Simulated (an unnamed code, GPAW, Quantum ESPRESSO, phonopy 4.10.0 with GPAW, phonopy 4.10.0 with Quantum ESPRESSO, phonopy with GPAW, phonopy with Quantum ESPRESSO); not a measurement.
## C (P6_3/mmc once relaxed): converging finite-displacement phonons

Wanted: convergence of finite-displacement phonons of C (P6_3/mmc once relaxed).

Program: Quantum ESPRESSO 7.5. Level of theory: DFT LDA, scalar-relativistic, plane waves, JTH PAW pseudopotentials (first level). Results are calculated unless marked as measured.

The database entry behind the starting cell differs from later determinations by our own check (an axis about 1.2 % long against later determinations), so it need not match the best structure at ambient conditions.

## Step 1: Set-up

The structure is hexagonal, space group P6_3mc (No. 186). Conventional cell: a = 2.470 Å, b = 2.470 Å, c = 6.790 Å, α = 90.00°, β = 90.00°, γ = 120.00°. Nearest to C lie 3 C at 1.43 Å. Nearest to C lie 3 C at 1.43 Å.

## Step 2: A first look

A cheap run with smearing and empty bands tells whether the crystal has a gap, which sets the smearing width and the k meshes later on.

This step: DFT PBEsol, scalar-relativistic, plane waves, PAW; PAW set soft_1 (unnamed code).

File input.yaml:

```yaml
crystal:
  lattice:
    - [2.47, 0.0, 0.0]
    - [-1.235, 2.13908275, 0.0]
    - [0.0, 0.0, 6.79]
  atoms:
    - { symbol: C, position: [0.0, 0.0, 0.0] }
    - { symbol: C, position: [0.0, 0.0, 0.5] }
    - { symbol: C, position: [0.33333333, 0.66666667, 0.005] }
    - { symbol: C, position: [0.66666667, 0.33333333, 0.505] }
kpoints:
  mp_grid: { grid: [9, 9, 4] }
hamiltonian:
  xc: pbesol
  pseudopotentials: { kind: paw, paw: { folder: soft_1 }, xc_functional: pbe }
scf:
  occupations: { method: gaussian, width: 0.1 }
output:
  forces: true
  stress: true
  eigenvalues: true
```

Launch:

```
$ dft run input.yaml --threads 4 --pin off --max-ram 9216MiB --backend cpu --events-out ev --progress --plain --runs-dir out
```

Numbers of over 12 decimals in the logs are rounded to 6 here.

The log of the run:

```text
Engine: dft, aarch64-unknown-linux-gnu
Pseudopotentials: kind: paw
Pseudopotential: C, paw, valence charge 4, recommended cutoff 420 eV (normal), soft_1/C.paw
Functional definition: PBEsol
  exchange = pbesol_x
  correlation = pbesol_c
Crystal: 4 atoms, lattice volume = 35.875 Å³
Basis set: ecut = 420 eV, 665 PW (Γ), exchange–correlation on 36×36×96 points (8 copies of the dense FFT grid, shifted against one another)
Bands: 12, of which v1, the nominal top of the filled ones, is band 8 counted from 1 (7 counted from 0)
Symmetry: 12 space group operations
Space group: P63mc (ITA 186), of the structure as read, at distance tolerance 3.3e-5 Å
k-points: 36 of 324 (time reversal used)
Non-local potential: C, projectors of the file, l = 0: 2, l = 1: 2, l = 2: 1
PAW form: soft (Blöchl's): semilocal exchange-correlation on the pseudo side does not see the compensation charge
[...]
E_smearing   = -0.003448  (= −TS)
  E_closure    = -0.000000  (closes the sum)
  Σ components = -986.721507   (vs F -986.721507, Δ=0.00e0)
--- Forces (eV/Å), atoms counted from 1 ---
  atom   1  C      0.00000000    -0.00000000     0.57107917
  atom   2  C     -0.00000000     0.00000000     0.57107917
  atom   3  C     -0.00000000     0.00000000    -0.57098055
  atom   4  C      0.00000000    -0.00000000    -0.57098055
  max |Σ_I F_I| component: 1.97e-4 eV/Å
--- Stress (GPa, compression-positive) ---
       -5.560381       0.000000       0.000000
        0.000000      -5.560381       0.000000
        0.000000       0.000000       0.702763
  P = ⅓ Tr σ = -3.4727 GPa (-34.727 kbar)
--- Band table (eV; the first three rows and the last of 36) ---
  k-point 0: bands = [... 4 lower, 3.7678, 3.7678, 3.7843, 3.7843, 10.6993, 15.0146, 15.0146, 15.0624]
  k-point 1: bands = [... 4 lower, 3.7702, 3.7702, 3.7818, 3.7818, 11.4232, 15.0210, 15.0210, 15.0552]
  k-point 2: bands = [... 4 lower, 3.7758, 3.7758, 3.7758, 3.7758, 13.2645, 13.2645, 15.0377, 15.0377]
  k-point 35: bands = [... 4 lower, -3.7968, -3.7968, 6.7283, 6.7283, 6.7463, 6.7463, 16.6703, 16.6703]
[key lines of the parts left out:]
SCF converged after 7 iterations
Free energy (F): -986.721507 eV
Fermi energy:    6.730061 eV
```

Elapsed: 0.64 s, on 4 threads of Arm Neoverse V1, shared host; peak memory 0.28 GiB; 2 s of CPU time.

Worked out from the results:

```yaml
pressure: -3.473 GPa
volume_per_atom: 8.969 Å³
gap_on_the_k_mesh: 0 eV
```

No gap opens on this mesh, so smearing is kept; the start stands at -3.5 GPa.

## Step 3: Relaxing the cell, Quantum ESPRESSO LDA

A level has its own equilibrium cell, which is sought here; levels that aren't relaxed below take the first one's cell. Plane waves with JTH PAW potentials: the basis doesn't move with the atoms and converges with the cutoff.

This step: DFT LDA, scalar-relativistic, plane waves, JTH PAW pseudopotentials (Quantum ESPRESSO 7.5).

File relax.py:

```python
import os
import numpy as np
from ase.io import read, write
from ase.calculators.espresso import Espresso, EspressoProfile
from ase.constraints import FixSymmetry
from ase.optimize import BFGS
from ase.filters import FrechetCellFilter

def calculator(label):
    return Espresso(profile=EspressoProfile(command='mpirun -n 4 pw.x -nk 4', pseudo_dir=os.path.abspath('pseudo')), directory=label,
                    pseudopotentials={'C': 'C.upf'}, kpts=(21, 21, 6),
                    input_data=dict(ecutwfc=68.0, ecutrho=340.0, occupations='smearing', smearing='fd', degauss=0.00735, conv_thr=1e-10,
                                    mixing_beta=0.7, electron_maxstep=200, tprnfor=True, tstress=True))

atoms = read('POSCAR')
atoms.set_constraint(FixSymmetry(atoms, symprec=1e-3))
atoms.calc = calculator('relax')
opt = BFGS(FrechetCellFilter(atoms), trajectory='relax.traj')
if not opt.run(fmax=0.002, steps=80):
    raise RuntimeError('relaxation not converged')
print('cell', atoms.cell.cellpar().round(4), 'volume per atom', round(atoms.get_volume() / len(atoms), 4))
```

File POSCAR:

```
C 
 1.0000000000000000
     2.4700000000000002    0.0000000000000000    0.0000000000000000
    -1.2350000000000001    2.1390827500000000    0.0000000000000000
     0.0000000000000000    0.0000000000000000    6.7900000000000000
 C  
   4
Direct
  0.0000000000000000  0.0000000000000000  0.0000000000000000
  0.0000000000000000  0.0000000000000000  0.5000000000000000
  0.3333333300000000  0.6666666700000000  0.0050000000000000
  0.6666666700000000  0.3333333300000000  0.5050000000000000
```

Launch:

```
$ python relax.py
```

The log of the run:

```text
[banners, grids, parts of the stress and lines that vanish by symmetry left out]
[clock times left out]
Step          Energy          fmax
BFGS:    0     -969.897092        0.747981
BFGS:    1     -969.926558        0.568379
BFGS:    2     -969.947449        0.190681
BFGS:    3     -969.949164        0.106461
[...]
BFGS:   12     -969.951629        0.004749
BFGS:   13     -969.951633        0.000095
cell [  2.4431   2.4431   6.6454  90.      90.     120.    ] volume per atom 8.5876
```

The steps of the relaxation:

```tsv
step	energy less that of the first step (eV)	largest force (eV/Å)	volume (Å³)
1	0.0000	0.6005	35.88
2	-0.0295	0.2968	35.68
3	-0.0504	0.1224	35.28
4	-0.0521	0.1009	35.19
5	-0.0533	0.0101	35.06
6	-0.0533	0.0001	35.06
7	-0.0534	0.0108	35.05
8	-0.0534	0.0264	35.03
9	-0.0536	0.0477	34.94
10	-0.0539	0.0665	34.76
11	-0.0543	0.0624	34.50
12	-0.0545	0.0318	34.34
13	-0.0545	0.0049	34.33
14	-0.0545	0.0000	34.35
```

```tsv
cell as run	before	after	change
a (Å)	2.470	2.443	-1.1 %
b (Å)	2.470	2.443	-1.1 %
c (Å)	6.790	6.645	-2.1 %
volume (Å³/atom)	8.97	8.59	-4.3 %
```

The atoms that moved most (Å, as changes of fractional coordinates times the final cell):

```tsv
atom	dx	dy	dz	length
C4	0.000	0.000	-0.017	0.017
C3	0.000	0.000	-0.017	0.017
C1	0.000	0.000	0.017	0.017
C2	0.000	0.000	0.017	0.017
```

The relaxed structure:

```
CELL_PARAMETERS angstrom
2.44309 0.00000 0.00000
-1.22154 2.11577 0.00000
0.00000 0.00000 6.64543
ATOMIC_POSITIONS crystal
C 0.00000 0.00000 0.00250
C 0.00000 0.00000 0.50250
C 0.33333 0.66667 0.00250
C 0.66667 0.33333 0.50250
```

Numbers from this step:

* volume per atom: 8.588 Å³

The symmetry went from P6_3mc to P6_3/mmc, so the modes below belong to that structure, in the cell as given. The cutoff is raised for this step, since the stress converges more slowly than the forces and a low one would shrink the cell.

## Step 4: Forces on displaced atoms, Quantum ESPRESSO LDA (own cell)

At the zone centre all cells move alike, so single atoms of the unit cell are moved, by 0.02 Å along the few directions that symmetry leaves unlike. A plane-wave run of another program serves as the yardstick of the series.

File forces.py:

```python
import os
import numpy as np
from ase.io import read, write
from ase.calculators.espresso import Espresso, EspressoProfile
from glob import glob

def calculator(label):
    return Espresso(profile=EspressoProfile(command='mpirun -n 4 pw.x -nk 4', pseudo_dir=os.path.abspath('pseudo')), directory=label,
                    pseudopotentials={'C': 'C.upf'}, kpts=(21, 21, 6),
                    input_data=dict(ecutwfc=50.0, ecutrho=250.0, occupations='smearing', smearing='fd', degauss=0.00735, conv_thr=1e-10,
                                    mixing_beta=0.7, electron_maxstep=200, tprnfor=True, tstress=False))

forces = []
for name in sorted(glob('POSCAR-*')):
    atoms = read(name, format='vasp')
    atoms.calc = calculator(name.replace('POSCAR', 'disp'))
    forces.append(atoms.get_forces())
    print(name, 'energy', round(atoms.get_potential_energy(), 6), 'eV  largest force', round(float(abs(forces[-1]).max()), 5), 'eV/A', flush=True)
np.save('forces.npy', np.array(forces))
```

File POSCAR:

```
C 
 1.0000000000000000
     2.4430859771195461    0.0000000000000000    0.0000000000000000
    -1.2215429885597731    2.1157745198150555    0.0000000000000000
     0.0000000000000000    0.0000000000000000    6.6454294999999988
 C  
   4
Direct
  0.0000000000000000  0.0000000000000000  0.0025000000000000
  0.0000000000000000  0.0000000000000000  0.5024999999999999
  0.3333333333333333  0.6666666666666666  0.0025000000000000
  0.6666666666666665  0.3333333333333333  0.5024999999999999
```

File displace.py:

```python
import phonopy
from phonopy.interface.calculator import read_crystal_structure, write_supercells_with_displacements

cell, info = read_crystal_structure('POSCAR', interface_mode='vasp')
ph = phonopy.Phonopy(cell, supercell_matrix=[1, 1, 1], primitive_matrix='P')
ph.generate_displacements(distance=0.02)
write_supercells_with_displacements('vasp', ph.supercell, ph.supercells_with_displacements)
ph.save('phonopy_disp.yaml')
print(len(ph.supercells_with_displacements), 'displaced supercells of', len(ph.supercell), 'atoms')
```

Launch:

```
$ python displace.py
$ python forces.py
```

The log of the run:

```text
POSCAR-001 energy -969.930589 eV  largest force 0.39188 eV/A
POSCAR-002 energy -969.930565 eV  largest force 0.39183 eV/A
```

The largest force component is 0.39 eV/Å. The forces are taken at 50 Ry, well under the cutoff of the relaxation, so they carry a larger basis error.

## Step 5: Force constants by phonopy, Quantum ESPRESSO LDA (own cell)

Forces over shifts give the constants, symmetry fills in the rest, and the drift of the forces is removed so that the acoustic modes vanish at Γ.

File phonons.py:

```python
import numpy as np
import phonopy

ph = phonopy.load('phonopy_disp.yaml', produce_fc=False, is_nac=False)
f = np.load('forces.npy')
ph.forces = f - f.mean(axis=1, keepdims=True)
ph.produce_force_constants()
ph.symmetrize_force_constants()
ph.run_qpoints([[0, 0, 0]])
print('THz', np.round(ph.qpoints.frequencies[0], 3))
ph.set_irreps([0, 0, 0], degeneracy_tolerance=0.05)
ph.show_irreps()
```

Launch:

```
$ python phonons.py
```

The log of the run:

```text
THz [-0.    -0.     0.     1.172  1.172  3.359 26.596 26.753 47.989 47.989
 48.139 48.139]

-------------------------------
  Irreducible representations
-------------------------------
q-point: [0. 0. 0.]
Point group: 6/mmm
Point group at q-point: 6/mmm

Original rotation matrices:

     1         2         3         4         5         6
 --------  --------  --------  --------  --------  --------
  1  0  0  -1  0  0   1 -1  0  -1  1  0   0 -1  0   0  1  0
  0  1  0   0 -1  0   1  0  0  -1  0  0   1 -1  0  -1  1  0
  0  0  1   0  0 -1   0  0  1   0  0 -1   0  0  1   0  0 -1

     7         8         9        10        11        12
 --------  --------  --------  --------  --------  --------
 -1  0  0   1  0  0  -1  1  0   1 -1  0   0  1  0   0 -1  0
  0 -1  0   0  1  0  -1  0  0   1  0  0  -1  1  0   1 -1  0
  0  0  1   0  0 -1   0  0  1   0  0 -1   0  0  1   0  0 -1

    13        14        15        16        17        18
 --------  --------  --------  --------  --------  --------
  0 -1  0   0  1  0  -1  0  0   1  0  0  -1  1  0   1 -1  0
 -1  0  0   1  0  0  -1  1  0   1 -1  0   0  1  0   0 -1  0
  0  0 -1   0  0  1   0  0 -1   0  0  1   0  0 -1   0  0  1

    19        20        21        22        23        24
 --------  --------  --------  --------  --------  --------
  0  1  0   0 -1  0   1  0  0  -1  0  0   1 -1  0  -1  1  0
  1  0  0  -1  0  0   1 -1  0  -1  1  0   0 -1  0   0  1  0
  0  0 -1   0  0  1   0  0 -1   0  0  1   0  0 -1   0  0  1

Transformation matrix:

 1.000  0.000  0.000
 0.000  1.000  0.000
 0.000  0.000  1.000

Rotation matrices after transformation matrix:

     E         i        C6        S3        C3        S6
 --------  --------  --------  --------  --------  --------
  1  0  0  -1  0  0   1 -1  0  -1  1  0   0 -1  0   0  1  0
  0  1  0   0 -1  0   1  0  0  -1  0  0   1 -1  0  -1  1  0
  0  0  1   0  0 -1   0  0  1   0  0 -1   0  0  1   0  0 -1

    C2        sgh       C3        S6        C6        S3
 --------  --------  --------  --------  --------  --------
 -1  0  0   1  0  0  -1  1  0   1 -1  0   0  1  0   0 -1  0
  0 -1  0   0  1  0  -1  0  0   1  0  0  -1  1  0   1 -1  0
  0  0  1   0  0 -1   0  0  1   0  0 -1   0  0  1   0  0 -1

   C2''       sgv       C2'       sgd      C2''       sgv
 --------  --------  --------  --------  --------  --------
  0 -1  0   0  1  0  -1  0  0   1  0  0  -1  1  0   1 -1  0
 -1  0  0   1  0  0  -1  1  0   1 -1  0   0  1  0   0 -1  0
  0  0 -1   0  0  1   0  0 -1   0  0  1   0  0 -1   0  0  1

    C2'       sgd      C2''       sgv       C2'       sgd
 --------  --------  --------  --------  --------  --------
  0  1  0   0 -1  0   1  0  0  -1  0  0   1 -1  0  -1  1  0
  1  0  0  -1  0  0   1 -1  0  -1  1  0   0 -1  0   0  1  0
  0  0 -1   0  0  1   0  0 -1   0  0  1   0  0 -1   0  0  1

Character table:

  1 (  -0.000): Not found. Try adjusting tolerance value in IRREPS.
    ( 3,   0.0) ( 3, 180.0) ( 2,   0.0) ( 2, 180.0) ( 0,   0.0) ( 0,   0.0)
    ( 1, 180.0) ( 1,   0.0) ( 0,   0.0) ( 0,   0.0) ( 2,   0.0) ( 2, 180.0)
    ( 1, 180.0) ( 1,   0.0) ( 1, 180.0) ( 1,   0.0) ( 1, 180.0) ( 1,   0.0)
    ( 1, 180.0) ( 1,   0.0) ( 1, 180.0) ( 1,   0.0) ( 1, 180.0) ( 1,   0.0)

  4 (   1.172): E2g
    ( 2,   0.0) ( 2,   0.0) ( 1, 180.0) ( 1, 180.0) ( 1, 180.0) ( 1, 180.0)
    ( 2,   0.0) ( 2,   0.0) ( 1, 180.0) ( 1, 180.0) ( 1, 180.0) ( 1, 180.0)
    ( 0,   0.0) ( 0,   0.0) ( 0,   0.0) ( 0,   0.0) ( 0,   0.0) ( 0,   0.0)
    ( 0,   0.0) ( 0,   0.0) ( 0,   0.0) ( 0,   0.0) ( 0,   0.0) ( 0,   0.0)

  6 (   3.359): B1g
    ( 1,   0.0) ( 1,   0.0) ( 1, 180.0) ( 1, 180.0) ( 1,   0.0) ( 1,   0.0)
    ( 1, 180.0) ( 1, 180.0) ( 1,   0.0) ( 1,   0.0) ( 1, 180.0) ( 1, 180.0)
    ( 1, 180.0) ( 1, 180.0) ( 1,   0.0) ( 1,   0.0) ( 1, 180.0) ( 1, 180.0)
    ( 1,   0.0) ( 1,   0.0) ( 1, 180.0) ( 1, 180.0) ( 1,   0.0) ( 1,   0.0)

  7 (  26.596): B1g
    ( 1,   0.0) ( 1,   0.0) ( 1, 180.0) ( 1, 180.0) ( 1,   0.0) ( 1,   0.0)
    ( 1, 180.0) ( 1, 180.0) ( 1,   0.0) ( 1,   0.0) ( 1, 180.0) ( 1, 180.0)
    ( 1, 180.0) ( 1, 180.0) ( 1,   0.0) ( 1,   0.0) ( 1, 180.0) ( 1, 180.0)
    ( 1,   0.0) ( 1,   0.0) ( 1, 180.0) ( 1, 180.0) ( 1,   0.0) ( 1,   0.0)

  8 (  26.753): A2u
[...]
9 (  47.989): E2g
    ( 2,   0.0) ( 2,   0.0) ( 1, 180.0) ( 1, 180.0) ( 1, 180.0) ( 1, 180.0)
    ( 2,   0.0) ( 2,   0.0) ( 1, 180.0) ( 1, 180.0) ( 1, 180.0) ( 1, 180.0)
    ( 0,   0.0) ( 0,   0.0) ( 0,   0.0) ( 0,   0.0) ( 0,   0.0) ( 0,   0.0)
    ( 0,   0.0) ( 0,   0.0) ( 0,   0.0) ( 0,   0.0) ( 0,   0.0) ( 0,   0.0)

 11 (  48.139): E1u
    ( 2,   0.0) ( 2, 180.0) ( 1,   0.0) ( 1, 180.0) ( 1, 180.0) ( 1,   0.0)
    ( 2, 180.0) ( 2,   0.0) ( 1, 180.0) ( 1,   0.0) ( 1,   0.0) ( 1, 180.0)
    ( 0,   0.0) ( 0,   0.0) ( 0,   0.0) ( 0,   0.0) ( 0,   0.0) ( 0,   0.0)
    ( 0,   0.0) ( 0,   0.0) ( 0,   0.0) ( 0,   0.0) ( 0,   0.0) ( 0,   0.0)
```

Numbers from this step:

* highest optical zone-centre mode (no LO-TO term): 1606 cm⁻¹
* lowest optical zone-centre mode: 39.1 cm⁻¹

No LO-TO term; unit eigenvectors of the mass-weighted matrix. Modes at Γ:

```tsv
mode	frequency (cm⁻¹)
1	0.0
2	0.0
3	0.0
4	39.1
5	39.1
6	112.0
7	887.1
8	892.4
9	1600.7
10	1600.7
11	1605.8
12	1605.8
```

Displacements in mode 5 (39.1 cm⁻¹), the largest set to 1:
```
C1   0.25  1.00  0.00
C2  -0.25 -1.00  0.00
C3   0.25  1.00  0.00
C4  -0.25 -1.00  0.00
```

Displacements in mode 10 (1600.7 cm⁻¹), the largest set to 1:
```
C1   0.00 -1.00  0.00
C2   0.00  1.00  0.00
C3   0.00  1.00  0.00
C4   0.00 -1.00  0.00
```

The lowest optical mode at Γ lies at 39 cm⁻¹.

## Step 6: Displaced cells, cutoff 800 eV

The cutoff sets the plane-wave basis or, with atomic orbitals, the real-space grid on which the energy ripples as atoms move; second derivatives magnify both errors, so it is scanned. Plane waves don't move with the atoms and converge with the cutoff; the PAW setups add fixed atomic parts.

This step: DFT LDA, scalar-relativistic, plane waves, GPAW PAW setups (GPAW 26.7.0).

File forces.py:

```python
import os
import numpy as np
from ase.io import read, write
from gpaw import GPAW, PW, FermiDirac
from glob import glob
from ase.parallel import parprint, world

def calculator(label):
    return GPAW(mode=PW(800), xc='LDA', kpts={'size': (21, 21, 6), 'gamma': True}, occupations=FermiDirac(0.1),
                convergence={'forces': 1e-4, 'density': 1e-7}, maxiter=200, txt=label + '.txt')

forces = []
for name in sorted(glob('POSCAR-*')):
    atoms = read(name, format='vasp')
    atoms.calc = calculator(name.replace('POSCAR', 'disp'))
    forces.append(atoms.get_forces())
    parprint(name, 'energy', round(atoms.get_potential_energy(), 6), 'eV  largest force', round(float(abs(forces[-1]).max()), 5), 'eV/A', flush=True)
if world.rank == 0:
    np.save('forces.npy', np.array(forces))
```

POSCAR is that of step 4.

displace.py is that of step 4.

Launch:

```
$ python displace.py
$ mpirun -n 4 gpaw python forces.py
```

The log of the run:

```text
POSCAR-001 energy -40.52692 eV  largest force 0.39465 eV/A
POSCAR-002 energy -40.526895 eV  largest force 0.39461 eV/A
```

The largest force component is 0.39 eV/Å.

## Step 7: Force constants by phonopy, cutoff 800 eV

phonons.py is that of step 5.

Launch:

```
$ python phonons.py
```

The log of the run:

```text
THz [-0.     0.     0.     1.278  1.278  3.378 26.461 26.618 48.157 48.157
 48.308 48.308]

-------------------------------
  Irreducible representations
-------------------------------
q-point: [0. 0. 0.]
Point group: 6/mmm
Point group at q-point: 6/mmm

Original rotation matrices:

     1         2         3         4         5         6
 --------  --------  --------  --------  --------  --------
  1  0  0  -1  0  0   1 -1  0  -1  1  0   0 -1  0   0  1  0
  0  1  0   0 -1  0   1  0  0  -1  0  0   1 -1  0  -1  1  0
  0  0  1   0  0 -1   0  0  1   0  0 -1   0  0  1   0  0 -1

     7         8         9        10        11        12
 --------  --------  --------  --------  --------  --------
[...]
13        14        15        16        17        18
 --------  --------  --------  --------  --------  --------
[...]
19        20        21        22        23        24
[...]
Transformation matrix:

 1.000  0.000  0.000
 0.000  1.000  0.000
 0.000  0.000  1.000

Rotation matrices after transformation matrix:

     E         i        C6        S3        C3        S6
[...]
C2        sgh       C3        S6        C6        S3
[...]
C2''       sgv       C2'       sgd      C2''       sgv
 --------  --------  --------  --------  --------  --------
[...]
C2'       sgd      C2''       sgv       C2'       sgd
 --------  --------  --------  --------  --------  --------
[...]
1  0  0  -1  0  0   1 -1  0  -1  1  0   0 -1  0   0  1  0
  0  0 -1   0  0  1   0  0 -1   0  0  1   0  0 -1   0  0  1

Character table:

  1 (   0.000): Not found. Try adjusting tolerance value in IRREPS.
    ( 3,   0.0) ( 3, 180.0) ( 2,   0.0) ( 2, 180.0) ( 0,   0.0) ( 0,   0.0)
    ( 1, 180.0) ( 1,   0.0) ( 0,   0.0) ( 0,   0.0) ( 2,   0.0) ( 2, 180.0)
    ( 1, 180.0) ( 1,   0.0) ( 1, 180.0) ( 1,   0.0) ( 1, 180.0) ( 1,   0.0)
[...]
4 (   1.278): E2g
[...]
6 (   3.378): B1g
[...]
7 (  26.461): B1g
[...]
8 (  26.618): A2u
[...]
9 (  48.157): E2g
[...]
11 (  48.308): E1u
[...]
( 0,   0.0) ( 0,   0.0) ( 0,   0.0) ( 0,   0.0) ( 0,   0.0) ( 0,   0.0)
    ( 0,   0.0) ( 0,   0.0) ( 0,   0.0) ( 0,   0.0) ( 0,   0.0) ( 0,   0.0)
```

The highest optical mode goes from 1606 cm⁻¹ in the first run to 1611 cm⁻¹ in the same cell.

## Step 8: Side by side: Quantum ESPRESSO LDA JTH PAW 50 (own cell) and GPAW LDA 800

Modes are matched by rank at each shared wavevector, so modes of unlike symmetry can be paired where their order differs.

Numbers from this step:

* root-mean-square difference: 4.62 cm⁻¹
* largest difference: 5.63 cm⁻¹

Mode numbers are those of the first run; the acoustic modes at Γ are left out. Frequencies side by side, by row:

```tsv
q (reciprocal lattice)	mode	Quantum ESPRESSO LDA JTH PAW 50 (own cell) (cm⁻¹)	GPAW LDA 800 (cm⁻¹)
0 0 0	4	39.1	42.61
0 0 0	5	39.1	42.61
0 0 0	6	112	112.7
0 0 0	7	887.1	882.6
0 0 0	8	892.4	887.9
0 0 0	9	1601	1606
0 0 0	10	1601	1606
0 0 0	11	1606	1611
0 0 0	12	1606	1611
```

The largest difference on the solved modes is 5.6 cm⁻¹, 0.35 % of the first level's highest frequency, between 1601 and 1606 cm⁻¹ as paired by rank.

[end of part 1 of 2]

[Host names and launcher messages were left out of these logs when they were recorded.]

[Logs are printed without paths, hosts, clocks, repeated set-up lines and the standing remarks that a program may print on its own settings, such as how far it seeks lower states.]

[Hosts, paths, dates, database ids (printed as entryN), source tags and the programs' standing remarks are cut or masked in the printed files.]
